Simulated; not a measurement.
## From PBE to G0W0: As2S3 (layers cut from the bulk crystal)

Aim: the quasiparticle gap of As2S3 (layers cut from the bulk crystal), starting from PBE.

Main program and level: unnamed code; PBE, then G0W0 on it, plane waves, PAW.

Report form: the programs' logs are mostly left out.

### Step 1. The starting structure

The cell holds 10 atoms: 6 S and 4 As. Cell: a = 11.400 Å, b = 4.238 Å, c = 28.500 Å, α = 90.0°, β = 90.0°, γ = 90.0°. It derives from As2S3. Vacuum lies along c.

The structure was relaxed with PBE-D3(BJ). The runs that relaxed it are not among those shown. The Coulomb interaction is cut off across the vacuum.

### Step 2. The PBE band structure

Levels along a band path and on the mesh show where this functional puts the band edges.

This step: DFT, PBE, plane waves, PAW; PAW set soft_1.

Input file input.yaml:

```yaml
crystal:
  lattice:
    - [11.3996510795, -0.0691306813, 0.0]
    - [0.0245400751, 4.2379591174, 0.0]
    - [0.0, 0.0, 28.5]
  atoms:
    - { symbol: S, position: [0.841108128, 0.4887021618, 0.4532245539] }
    - { symbol: S, position: [0.4079922108, 0.4887692093, 0.4531741895] }
    - { symbol: As, position: [0.9832958813, 0.1356161362, 0.4763488032] }
    - { symbol: As, position: [0.2657356558, 0.1356790648, 0.4763137362] }
    - { symbol: S, position: [0.624558124, 0.9506034279, 0.4891016343] }
    - { symbol: S, position: [0.124558124, 0.4506034279, 0.5108983657] }
    - { symbol: As, position: [0.7657356558, 0.6356790648, 0.5236862638] }
    - { symbol: As, position: [0.4832958813, 0.6356161362, 0.5236511968] }
    - { symbol: S, position: [0.9079922108, 0.9887692093, 0.5468258105] }
    - { symbol: S, position: [0.341108128, 0.9887021618, 0.5467754461] }
  periodic: [true, true, false]
kpoints:
  mp_grid: { grid: [2, 4, 1] }
  band_path:
    path: [[0, 0, 0], [0.5, 0, 0], [0.5, 0.5, 0], [0, 0.5, 0], [0, 0, 0]]
    npoints: 10
hamiltonian:
  xc: pbe
  pseudopotentials: { kind: paw, paw: { folder: soft_1 } }
scf:
  occupations: { method: fermi_dirac, width: 0.02 }
  n_extra_bands: 7
output:
  eigenvalues: true
  write_density: true
  write_potential: true
  elf: true
  volumetric_format: npy
```

Run with:

```console
> dft run input.yaml --threads 8 --pin off --max-ram 17510MiB --backend cpu --events-out ev --progress --plain --runs-dir out
```

Elapsed: 24 s, on 8 threads of AMD EPYC 7B13 (Zen 3), shared host; peak memory 4.4 GiB; 3 min of CPU time.

Numbers from this step:

```
filled bands                    : 48
gap                             : 2.034 eV
valence top at                  : k = (0.000, 0.250, 0.000)
conduction bottom at            : Γ
least direct gap                : 2.272 eV
cell height                     : 28.50 Å
thickness between outer atoms   : 2.669 Å
ionisation potential (top face) : 5.811 eV
electron affinity (top face)    : 3.777 eV
```

Over mesh and path the gap is 2.034 eV, from k = (0.000, 0.250, 0.000) to k = Γ. The least direct gap found is 2.272 eV, at k = Γ. The program's warnings for this run: xc potential rough in thin density.

Electronic bands along the path, in eV, zero at the top of the highest nominally filled band:

| point | band 45 | band 46 | band 47 | band 48 | band 49 | band 50 | band 51 | band 52 |
| --- | --- | --- | --- | --- | --- | --- | --- | --- |
| Γ | -0.60 | -0.50 | -0.36 | -0.24 | 2.03 | 2.52 | 2.75 | 2.77 |
| halfway | -0.62 | -0.62 | -0.24 | -0.20 | 2.11 | 2.56 | 2.63 | 2.72 |
| X | -0.64 | -0.64 | -0.17 | -0.17 | 2.34 | 2.34 | 2.65 | 2.65 |
| halfway | -0.45 | -0.45 | -0.24 | -0.24 | 2.66 | 2.66 | 3.22 | 3.22 |
| S | -0.55 | -0.55 | -0.06 | -0.06 | 2.93 | 2.93 | 3.41 | 3.41 |
| halfway | -0.70 | -0.70 | -0.22 | -0.21 | 2.96 | 2.96 | 3.52 | 3.52 |
| Y | -0.62 | -0.62 | -0.47 | -0.47 | 2.96 | 2.96 | 3.82 | 3.82 |
| halfway | -0.55 | -0.47 | -0.44 | 0.00 | 2.36 | 2.48 | 3.06 | 3.24 |
| Γ | -0.60 | -0.50 | -0.36 | -0.24 | 2.03 | 2.52 | 2.75 | 2.77 |

ELF in the ca plane at fractional y = 0.451, with atoms of S within 0.2 Å of it. It is the smooth field of the valence electrons, not physical close to the nuclei.

Ten even steps from '0' (0.00) to '9' (0.93), each cell a mean:
```
00000000000000000012344321100000000000000000
00000000000000001246787641000000000000000000
00000000000000002578767752100000000000000000
00000000000000013689502764344310000000000000
00000000000000014799866875678752000000000000
00000000000000013689998755789986200000000000
00000000000000001346664224789997300000000000
00000000000000000001100012467753100000000000
00000000000000000000000000011100000000000000
00000000000000000000000001233321000000000000
00000000000000000122221113688875200000000000
00000000000000002468886445789997300000000000
00000000000000013689998866688984100000000000
00000000000000014799724775566631000000000000
00000000000000013688513763222100000000000000
00000000000000001468888752000000000000000000
00000000000000000124566531000000000000000000
00000000000000000001123322210000000000000000
00000000000000000000012466664200000000000000
00000000000000000000014787689751000000000000
00000000000000000000026872179974100000000000
00000000000000000000026883289973000000000000
00000000000000000000013688787630000000000000
00000000000000000000012345432100000000000000
```
Columns run along c (16.0 Å, from fractional 0.18 to 0.75 of the cell), rows up along a (11.4 Å). Atoms in or near the plane, at fractional coordinates: S at (0.45, 0.84), S at (0.45, 0.41), S at (0.51, 0.12).

Valence density in the ca plane at fractional y = 0.451, with atoms of S within 0.2 Å of it. It is the smooth field of the valence electrons, not physical close to the nuclei.

Ten steps, logarithmic in the rise over the least value, from '0' (0.0 e/Å³) to '9' (1.1 e/Å³), each cell a mean:
```
00000000000000000123566655432211000000000000
00000000000000001246788765333221000000000000
00000000000000001368999975444321100000000000
00000000000000002479989987666532100000000000
00000000000000001468999987887642100000000000
00000000000000001256888778898753100000000000
00000000000000000124555556787642100000000000
00000000000000000011223345665432100000000000
00000000000000000000112233444321000000000000
00000000000000000001112234454321000000000000
00000000000000000012333445676542100000000000
00000000000000000235676667888653100000000000
00000000000000001357999888898753100000000000
00000000000000002479999987777542100000000000
00000000000000002469989986555432100000000000
00000000000000001357999875433321000000000000
00000000000000000135677764332211000000000000
00000000000000000013456665543211000000000000
00000000000000000011345677765321000000000000
00000000000000000001235799997531000000000000
00000000000000000001236898899642000000000000
00000000000000000001236899998641000000000000
00000000000000000001245789986531000000000000
00000000000000000012345666654311000000000000
```
Columns run along c (16.0 Å, from fractional 0.18 to 0.75 of the cell), rows up along a (11.4 Å). Atoms in or near the plane, at fractional coordinates: S at (0.45, 0.84), S at (0.45, 0.41), S at (0.51, 0.12).

### Step 3. One-shot GW

G0W0 replaces the xc potential by a self-energy built once from the orbitals of the start. Levels are corrected in the window of bands that the input names, at points of the mesh.

This step: G0W0 on PBE, plane waves, PAW; PAW set soft_1.

Changes to input.yaml since step 2:

```diff
@@ -19,5 +19,2 @@
   mp_grid: { grid: [2, 4, 1] }
-  band_path:
-    path: [[0, 0, 0], [0.5, 0, 0], [0.5, 0.5, 0], [0, 0.5, 0], [0, 0, 0]]
-    npoints: 10
 hamiltonian:
@@ -26,9 +23,9 @@
 scf:
-  occupations: { method: fermi_dirac, width: 0.02 }
-  n_extra_bands: 7
-output:
-  eigenvalues: true
-  write_density: true
-  write_potential: true
-  elf: true
-  volumetric_format: npy
+  occupations: { method: fixed }
+  convergence: { dr2_threshold: 1.0e-10 }
+gw:
+  n_empty_bands: 1105
+  ecut_chi: 50.0
+  qp_bands: [v3, c3]
+  qp_kpoints: band_edges
+  screening: { model: contour_deformation }
```

Run time: 17 min. Hardware: 8 threads; peak memory 12 GiB; 2.1 h of CPU time.

Numbers from this step:

| Quantity | Value |
| --- | --- |
| bands summed | 1153 |
| plane waves in the screening matrix | 1117 |
| q-points in the mesh | 8 |
| G0W0 gap over the corrected points | 3.424 eV |
| k of the valence top | 0, 0.25, 0 |
| k of the conduction bottom | 0, 0, 0 |
| starting gap on the mesh | 2.034 eV |
| Z at the valence top | 0.7346 |
| Z at the conduction bottom | 0.7675 |
| least direct G0W0 gap over the corrected points | 3.733 eV |

Over all 6 irreducible mesh points the G0W0 gap is 3.424 eV, from k = (0.000, 0.250, 0.000) to k = Γ. The PBE gap of this run on the mesh is 2.034 eV. The two states that bound the G0W0 gap lie that far apart at the start, so the correction of the gap is 3.424 − 2.034 = +1.390 eV. The program's warnings for this run: eigensolver not converged.

Labels follow the order of the start: v1 is the top filled band, c1 the lowest empty one; levels that stay degenerate share a row, the window can cut a multiplet, doubted levels are not marked in this list, bands outside the window were not corrected, and the list may be a part of the corrected levels. Levels before and after the correction, in eV, zero at the valence-band top of each column:

|  | conduction bottom | valence top |
| --- | --- | --- |
| Kohn-Sham | 2.03 | 0.00 |
| G0W0 | 3.42 | 0.00 |

|  | level | occupation | energy (eV) |
| --- | --- | --- | --- |
| Kohn-Sham | Γ v3 | 2 | -0.502 |
| Kohn-Sham | Γ v2 | 2 | -0.362 |
| Kohn-Sham | Γ v1 | 2 | -0.239 |
| Kohn-Sham | Γ c1 | 0 | 2.034 |
| Kohn-Sham | Γ c2 | 0 | 2.523 |
| Kohn-Sham | Γ c3 | 0 | 2.753 |
| Kohn-Sham | (0 0.25 0) v3 | 2 | -0.471 |
| Kohn-Sham | (0 0.25 0) v2 | 2 | -0.439 |
| Kohn-Sham | (0 0.25 0) v1 | 2 | 0.000 |
| Kohn-Sham | (0 0.25 0) c1 | 0 | 2.364 |
| Kohn-Sham | (0 0.25 0) c2 | 0 | 2.476 |
| Kohn-Sham | (0 0.25 0) c3 | 0 | 3.058 |
| G0W0 | Γ v3 | 2 | -0.488 |
| G0W0 | Γ v2 | 2 | -0.459 |
| G0W0 | Γ v1 | 2 | -0.310 |
| G0W0 | Γ c1 | 0 | 3.424 |
| G0W0 | Γ c2 | 0 | 3.900 |
| G0W0 | Γ c3 | 0 | 4.264 |
| G0W0 | (0 0.25 0) v3 | 2 | -0.525 |
| G0W0 | (0 0.25 0) v2 | 2 | -0.481 |
| G0W0 | (0 0.25 0) v1 | 2 | 0.000 |
| G0W0 | (0 0.25 0) c1 | 0 | 3.806 |
| G0W0 | (0 0.25 0) c2 | 0 | 3.976 |
| G0W0 | (0 0.25 0) c3 | 0 | 4.526 |

The parts of the quasiparticle energy for the two states that bound the G0W0 gap, in eV on the run's own scale (QP = start + Σx + Σc − Vxc, with Σc at the quasiparticle energy):

| edge | k | band | start | Σx | Σc | Vxc | Z | QP |
| --- | --- | --- | --- | --- | --- | --- | --- | --- |
| valence top | (0.000, 0.250, 0.000) | 48 | −5.811 | −17.703 | 1.934 | −15.270 | 0.735 | −6.310 |
| conduction bottom | Γ | 49 | −3.777 | −7.970 | −3.025 | −11.886 | 0.767 | −2.886 |

### Step 4. Spin-orbit coupling in PBE

This run has two-component orbitals with spin-orbit coupling.

This step: DFT, PBE with spin-orbit coupling, plane waves, PAW; PAW set soft_1.

Changes to input.yaml since step 3:

```diff
@@ -19,13 +19,20 @@
   mp_grid: { grid: [2, 4, 1] }
+  band_path:
+    path:
+      - [0.0, 0.0, 0.0]
+      - [0.5, 0.0, 0.0]
+      - [0.5, 0.5, 0.0]
+      - [0.0, 0.5, 0.0]
+      - [0.0, 0.25, 0.0]
+    npoints: 1
 hamiltonian:
   xc: pbe
-  pseudopotentials: { kind: paw, paw: { folder: soft_1 } }
+  pseudopotentials: { kind: paw_fr, paw: { folder: soft_1 } }
 scf:
   occupations: { method: fixed }
-  convergence: { dr2_threshold: 1.0e-10 }
-gw:
-  n_empty_bands: 1105
-  ecut_chi: 50.0
-  qp_bands: [v3, c3]
-  qp_kpoints: band_edges
-  screening: { model: contour_deformation }
+  n_extra_bands: 14
+magnetization:
+  noncollinear: true
+  spin_orbit: true
+output:
+  eigenvalues: true
```

The job ended after 73 s (8 threads; peak memory 12 GiB).

This step gave:

- gap: 2.030 eV
- valence top at: k = (0.000, 0.250, 0.000)
- conduction bottom at: Γ
- least direct gap: 2.266 eV
- cell height: 28.50 Å
- thickness between outer atoms: 2.669 Å
- ionisation potential (top face): 5.810 eV
- electron affinity (top face): 3.780 eV

Over mesh and listed points the gap is 2.030 eV, from k = (0.000, 0.250, 0.000) to k = Γ. The least direct gap found is 2.266 eV, at k = Γ. PBE+SOC against PBE: 2.030 − 2.034 = −0.004 eV, with the same mesh, set of files (read in its fully relativistic form for the spin-orbit run) and cutoff, and both edges at the same k points. The spin-orbit run sees mesh and listed points alone, so its gap is an upper bound: the coupling can move an edge off these points, the more so as this crystal has no centre of inversion, and the change over the zone, its sign included where it is small, is not known.

### Step 5. Side by side

Each gap is the least one over the points named; times are wall times on shared hosts, not benchmarks. A G0W0 time includes the run's own self-consistent start. Runs with listed points see these and the mesh alone, so an edge that moves elsewhere is missed. Rows marked * are further runs, not shown as steps, whose inputs differ from the G0W0 step on the same start in the columns given; solver thresholds can differ too.

| level | mesh | files, cutoff | bands summed, screening | points | gap (eV) | valence top | conduction bottom | least direct gap (eV) | time |
| --- | --- | --- | --- | --- | --- | --- | --- | --- | --- |
| PBE | 2×4×1 | soft_1 PAW, 420 eV | - | mesh and path | 2.034 | (0.000, 0.250, 0.000) | Γ | 2.272 | 24 s |
| PBE+SOC | 2×4×1 | soft_1 PAW, 420 eV | - | mesh and listed points | 2.030 | (0.000, 0.250, 0.000) | Γ | 2.266 | 73 s |
| G0W0@PBE* | 2×4×1 | soft_1 PAW, 420 eV | 511, 28 eV | all 6 irreducible mesh points | 3.355 | (0.000, 0.250, 0.000) | Γ | 3.672 | 5.3 min |
| G0W0@PBE | 2×4×1 | soft_1 PAW, 420 eV | 1153, 50 eV | all 6 irreducible mesh points | 3.424 | (0.000, 0.250, 0.000) | Γ | 3.733 | 17 min |

### Step 6. Summary of results

```yaml
pbe_gap_over_mesh_and_path: 2.034 eV, from k = (0.000, 0.250, 0.000) to k = Γ
g0w0_pbe_gap_over_all_6_irreducible_mesh_points: 3.424 eV, from k = (0.000, 0.250, 0.000) to k = Γ
pbe_soc_gap_over_mesh_and_listed_points: 2.030 eV
gw_settings: 2×4×1 mesh, 1105 empty bands, screening to 50 eV, PAW set soft_1 files
known_limits: finite bands, screening cutoff and k mesh; no spin-orbit coupling in G0W0; screening cutoff under 40 eV in some runs
```

What this shows: Over all 6 irreducible mesh points the G0W0 gap is 3.424 eV, from k = (0.000, 0.250, 0.000) to k = Γ. The PBE gap of this run on the mesh is 2.034 eV. The two states that bound the G0W0 gap lie that far apart at the start, so the correction of the gap is 3.424 − 2.034 = +1.390 eV. The valence state moves by −6.310 − (−5.811) = −0.499 eV and the conduction state by −2.886 − (−3.777) = +0.891 eV, on the run's own scale; with 511 bands the edge states move by −0.257 and +1.064 eV, so the split between the edges depends on the bands and cutoff. Both edges that PBE shows over mesh and path lie at k points where levels were corrected. Levels at other points were not corrected, so a lower G0W0 gap elsewhere in the zone is not ruled out. From 511 bands and 28 eV to 1153 bands and 50 eV the gap moves by 3.424 − 3.355 = +0.069 eV; bands and screening cutoff rise together, so their parts are not told apart. Two runs can't test a law of convergence, so the limit is not known. PBE+SOC against PBE: 2.030 − 2.034 = −0.004 eV, with the same mesh, set of files (read in its fully relativistic form for the spin-orbit run) and cutoff, and both edges at the same k points. The spin-orbit run sees mesh and listed points alone, so its gap is an upper bound: the coupling can move an edge off these points, the more so as this crystal has no centre of inversion, and the change over the zone, its sign included where it is small, is not known. What spin-orbit coupling does to the G0W0 levels was not computed, so no sum with the G0W0 gap is formed. For the G0W0 step: the program's warnings for this run: eigensolver not converged. The G0W0 runs are scalar-relativistic. No pair of G0W0 runs that differ in the mesh alone is shown (2×4×1 is a supercell whose nearest images lie 17 Å apart), so the error from the mesh is not known here. G0W0 is shown with one set of atomic data (soft_1 PAW), so the error from the files is not known here. A screening cutoff under 40 eV is crude: G0W0@PBE with 511 bands at 28 eV.

[Paths, hosts, dates, memory and timing lines, banners, echoed tables and standing remarks are left out of the program output.]

[Logs are printed without paths, hosts, clocks, repeated set-up lines and the standing remarks that a program may print on its own settings, such as how far it seeks lower states.]

[Runs of the session that timed out or met a known fault of the program may be left out.]

[Cells called generated may have been cut or substituted from an entry of the Crystallography Open Database or the Materials Project.]

[Hosts, paths, dates, database ids (printed as entryN), source tags and the programs' standing remarks are cut or masked in the printed files.]
